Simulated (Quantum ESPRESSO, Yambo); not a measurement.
NaYS2 (R-3m), treated twice.

The structure is trigonal, space group R-3m (No. 166). Conventional cell: a = 3.960 Å, b = 3.960 Å, c = 19.867 Å, α = 90.00°, β = 90.00°, γ = 120.00°. Nearest to Na lie 6 S at 2.91 Å. Nearest to Y lie 6 S at 2.74 Å. Nearest to S lie 3 Y at 2.74 Å and 3 Na at 2.91 Å. Farther neighbours and most contacts between anions are not listed.

```
Na Y S
1.0
     1.98020    1.14327    6.62233
    -1.98020    1.14327    6.62233
     0.00000   -2.28654    6.62233
Na Y S
1 1 2
Direct
  0.00000 0.00000 0.00000
  0.50000 0.50000 0.50000
  0.24260 0.24260 0.24260
  0.75740 0.75740 0.75740
```

The cell and positions come from the Crystallography Open Database and are kept as given unless a step says otherwise.

The first (Yambo, G0W0 on LDA, norm-conserving files, 4×4×4 mesh, 169 bands, screening to 136.1 eV, Godby-Needs plasmon pole) moved the gap on the mesh from 2.10 eV to 3.82 eV.

**Question.** What gap does the second give (Yambo, one-shot COHSEX on LDA, norm-conserving files, 4×4×4 mesh, 169 bands, screening to 136.1 eV, static)?

4.82 eV, that is +1.00 eV from the first. The static limit lacks the factor Z and usually overshoots.

In the one-shot COHSEX run levels were corrected at 2 k points alone, so a gap called «on the mesh» is the least over those, and an edge elsewhere would be missed.

The many-body steps are scalar-relativistic: spin-orbit coupling is not in them.

Wall times in the study that this comes from, which may hold more runs than are used here (LDA, NaYS2, 4 atoms, cutoff 76 Ry), all on 4 MPI ranks of Arm Neoverse V1, shared host:

| program | run | k-mesh | bands | wall time |
| --- | --- | --- | --- | --- |
| Quantum ESPRESSO's pw.x | SCF | 6×6×6 | – | 63 s |
| Quantum ESPRESSO's pw.x | states at fixed density | 4×4×4 | 391 | 4 min |

Each time is that of one step. Some steps read the files of earlier runs, which need not all be listed here.

[Paths, hosts, dates, memory and timing lines, banners, echoed tables and standing remarks are left out of the program output.]

[Logs are printed without paths, hosts, clocks, repeated set-up lines and the standing remarks that a program may print on its own settings, such as how far it seeks lower states.]

[Runs of the session that timed out or met a known fault of the program may be left out.]

[Hosts, paths, dates, database ids (printed as entryN), source tags and the programs' standing remarks are cut or masked in the printed files.]

[This study's Quantum ESPRESSO runs used version 7.5.]
